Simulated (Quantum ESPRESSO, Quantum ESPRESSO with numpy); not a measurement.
# BeSe: polar coupling, polarons and model mobilities, part 2 of 2

Aim: how strongly do carriers in BeSe couple to the lattice, and what mobility can be expected?

Quantum ESPRESSO 7.5; DFT PBE, scalar-relativistic, plane waves, PseudoDojo norm-conserving pseudopotentials, table sr-pbe-0.4.1-standard.

So far, mean eps_0 (ions relaxed, fixed cell): step 6 (dynmat.x) 7.51.

The database entry behind the starting cell differs from later determinations by our own check (about 1.3 % short), so it need not match the best structure at ambient conditions.

**8. Models fed with these numbers**

The masses and dielectric data now enter closed formulas: Feynman's polaron for polar coupling, and, with the potentials and the stiffness, relaxation times for acoustic, polar and impurity scattering.

This step: DFT PBE, scalar-relativistic, plane waves, PseudoDojo norm-conserving pseudopotentials, table sr-pbe-0.4.1-standard (Quantum ESPRESSO with numpy post-processing).

This step gave:

| Quantity | Value |
| --- | --- |
| electron hydrogenic level | 81.8 meV, effective-mass donor or acceptor, conductivity mass and static constant |
| electron bohr radius | 11.7 Å |
| hole hydrogenic level | 120 meV, effective-mass donor or acceptor, conductivity mass and static constant |
| hole bohr radius | 8 Å |
| Fröhlich estimate of the gap shift | -46.1 meV, zero-point, weak-coupling estimate |
| Wannier exciton binding | 73.3, 48.6 meV, with eps_inf and with eps_static |

Parabolic valleys; elastic rates added, polar scattering with in-scattering (Rode's ladder). Electrons at 300 K, model:

```
n = N_ionised (cm^-3)  mobility (cm²/Vs)  |S| (uV/K)  conductivity (S/cm)  power factor (uW/cm K²)
              1.00e15                926        1011                0.148                    0.152
              1.00e16                832         818                 1.33                    0.892
              1.00e17                564         635                 9.03                     3.65
              1.00e18                266         459                 42.7                     8.98
              1.00e19                152         268                  244                     17.5
              1.00e20                104         102                 1670                     17.3
```

Parabolic valleys; elastic rates added, polar scattering with in-scattering (Rode's ladder). Holes at 300 K, model:

```
n = N_ionised (cm^-3)  mobility (cm²/Vs)  |S| (uV/K)  conductivity (S/cm)  power factor (uW/cm K²)
              1.00e15                301        1101               0.0483                   0.0585
              1.00e16                286         906                0.458                    0.376
              1.00e17                231         719                  3.7                     1.92
              1.00e18                136         542                 21.7                     6.37
              1.00e19               74.6         357                  120                     15.2
              1.00e20               61.5         159                  986                     25.1
```

Isotropic Froehlich model, one effective LO mode; binding, v, w, mass and radius near 0 K, while the mobility takes v and w at 300 K. Polarons, by row:

```
 carrier  Froehlich alpha  alpha hw (meV)  Feynman binding energy (meV)     v     w  model mass v²/w² (band masses)  radius (Å)  Hellwarth mobility at 300 K (cm²/Vs)
electron            0.256              19                          19.1  2.97  2.91                            1.04        58.5                                   606
    hole            0.366            27.1                          27.4  2.99   2.9                            1.06        34.2                                   283
```

300 K, model. Mobility against carriers; values in cm²/Vs:

```
carriers (cm^-3)  electron, mobility  hole, mobility
          1.0e15                 926             301
          1.0e16                 832             286
          1.0e17                 564             231
          1.0e18                 266             136
          1.0e19                 152            74.6
          1.0e20                 104            61.5
```

Models at n = N_ionised = 1e16 cm^-3; no intervalley or optical deformation scattering. Table of electron mobility by temperature; values in cm²/Vs:

```
temperature (K)  Hellwarth polaron  acoustic  polar optical  impurity  total
            100              75200     14900          5.7e5      6770   3570
            150               6170      8130          32600     10700   2970
            200               1880      5280           7460     15000   1980
            300                606      2880           1530     24400    832
            400                352      1870            652     34800    440
            500                254      1340            386     46000    284
            700                174       807            215     70500    165
```

Models at n = N_ionised = 1e16 cm^-3; no intervalley or optical deformation scattering. Hole mobility against temperature; values in cm²/Vs:

```
temperature (K)  Hellwarth polaron  acoustic  polar optical  impurity  total
            100              35200      3020          2.7e5      5770   1460
            150               2880      1650          15600      9280   1010
            200                878      1070           3570     13100    647
            300                283       582            732     21600    286
            400                164       378            312     31100    159
            500                119       271            185     41200    105
            700               81.5       163            103     63500   61.5
```

Formulas: α = (e²/4πε₀ħ)(1/ε∞ − 1/ε₀)√(m/2ħω) with the density-of-states mass of one valley; Feynman's variational v and w at temperature (Ōsaka), with Hellwarth's mobility on the conductivity mass; acoustic rate ∝ D² kT g(E)/C; Brooks–Herring impurities; elastic rates added at each energy, and the polar term solved with its in-scattering on Rode's ladder of energies E ± ħω; hydrogenic level 13.6 eV · m/ε₀² on the conductivity mass.

The models took:

| Property | Result |
| --- | --- |
| masses from | DFT PBE, scalar-relativistic, plane waves, PseudoDojo norm-conserving pseudopotentials, table sr-pbe-0.4.1-standard  |
| coupling from | DFT PBE, scalar-relativistic, plane waves, PseudoDojo norm-conserving pseudopotentials, table sr-pbe-0.4.1-standard  |
| ε∞ | 6.114  |
| ε static | 7.511  |
| LO energy | 74.14 meV, effective (Hellwarth-Biaggio B) |
| longitudinal modulus | 177.3 GPa |
| potential reference | deepest semicore band  |
| electron DOS mass | 0.387 m_e, one valley and band |
| electron conductivity mass | 0.339 m_e |
| electron valleys or bands | 3  |
| electron deformation potential | 6.79 eV (0.5 at least) |
| hole DOS mass | 0.788 m_e, one valley and band |
| hole conductivity mass | 0.497 m_e |
| hole valleys or bands | 3  |
| hole deformation potential | 7.31 eV (0.5 at least) |

**9. Summary of results**

```json
{
  "electron polaron": "α = 0.256, binding 19.1 meV, Hellwarth mobility (polar modes) 606 cm²/Vs at 300 K",
  "hole polaron": "α = 0.366, binding 27.4 meV, Hellwarth mobility (polar modes) 283 cm²/Vs at 300 K",
  "electron mobility, model, 300 K, 1e17 cm⁻³": "564 cm²/Vs",
  "hole mobility, model, 300 K, 1e17 cm⁻³": "231 cm²/Vs",
  "electron hydrogenic level": "81.8 meV, effective-mass donor or acceptor, conductivity mass and static constant",
  "electron bohr radius": "11.7 Å",
  "hole hydrogenic level": "120 meV, effective-mass donor or acceptor, conductivity mass and static constant",
  "hole bohr radius": "8 Å",
  "Fröhlich estimate of the gap shift": "-46.1 meV, zero-point, weak-coupling estimate",
  "Wannier exciton binding": "73.3, 48.6 meV, with eps_inf and with eps_static"
}
```

**Reading.** Both carriers couple weakly to the polar modes (α under 1), and a band picture holds. The continuum model cannot tell whether a carrier traps itself on a few atoms, as holes do in many halides and oxides. Two models stand side by side: the polaron model dresses the carrier and counts polar modes alone, while the relaxation-time model keeps the bare mass and adds acoustic and impurity scattering, so their mobilities need not agree. Hellwarth's formula also reads low where kT is well under the phonon energy, by about 3kT/2ħω. For electrons at 300 K and 1e16 cm⁻³ the polar optical scattering limits the model's mobility. For holes at 300 K and 1e16 cm⁻³ the acoustic scattering limits the model's mobility. These are closed-form models on parabolic, isotropic bands, good for trends. They leave out intervalley, optical deformation and piezoelectric scattering, so where polar coupling is weak the mobilities can be several times too high, for holes up to ten times. Semilocal functionals usually give gaps that are too small, and light masses that are too light along with them. Spin–orbit coupling is left out, which can shift and split bands of the heavier elements.

Wall times in the study that this comes from, which may hold more runs than are used here (PBE, BeSe, 2 atoms, cutoff 88 Ry), on shared hosts:

| program | run | k-mesh | hardware | runs | wall time |
| --- | --- | --- | --- | --- | --- |
| Quantum ESPRESSO's pw.x | SCF | 8×8×8 | 4 MPI ranks of Arm Neoverse V1 | 1 | 7.7 s |
| Quantum ESPRESSO's pw.x | bands at fixed density | – | 4 MPI ranks of Arm Neoverse V1 | 1 | 17 s |
| Quantum ESPRESSO's ph.x | phonons by linear response | 8×8×8 | 4 MPI ranks of Arm Neoverse V1 | 1 | 2.6 min |
| Quantum ESPRESSO's dynmat.x | zone-centre modes, IR and Raman | 8×8×8 | 1 thread of Arm Neoverse V1 | 2 | 0.47 s each |

Each time is that of one step. Some steps read the files of earlier runs, which need not all be listed here.

[Launcher and loader lines and one remark on files are left out of these logs.]

[Logs are printed without paths, hosts, clocks, repeated set-up lines and the standing remarks that a program may print on its own settings, such as how far it seeks lower states.]

[Hosts, paths, dates, database ids (printed as entryN), source tags and the programs' standing remarks are cut or masked in the printed files.]
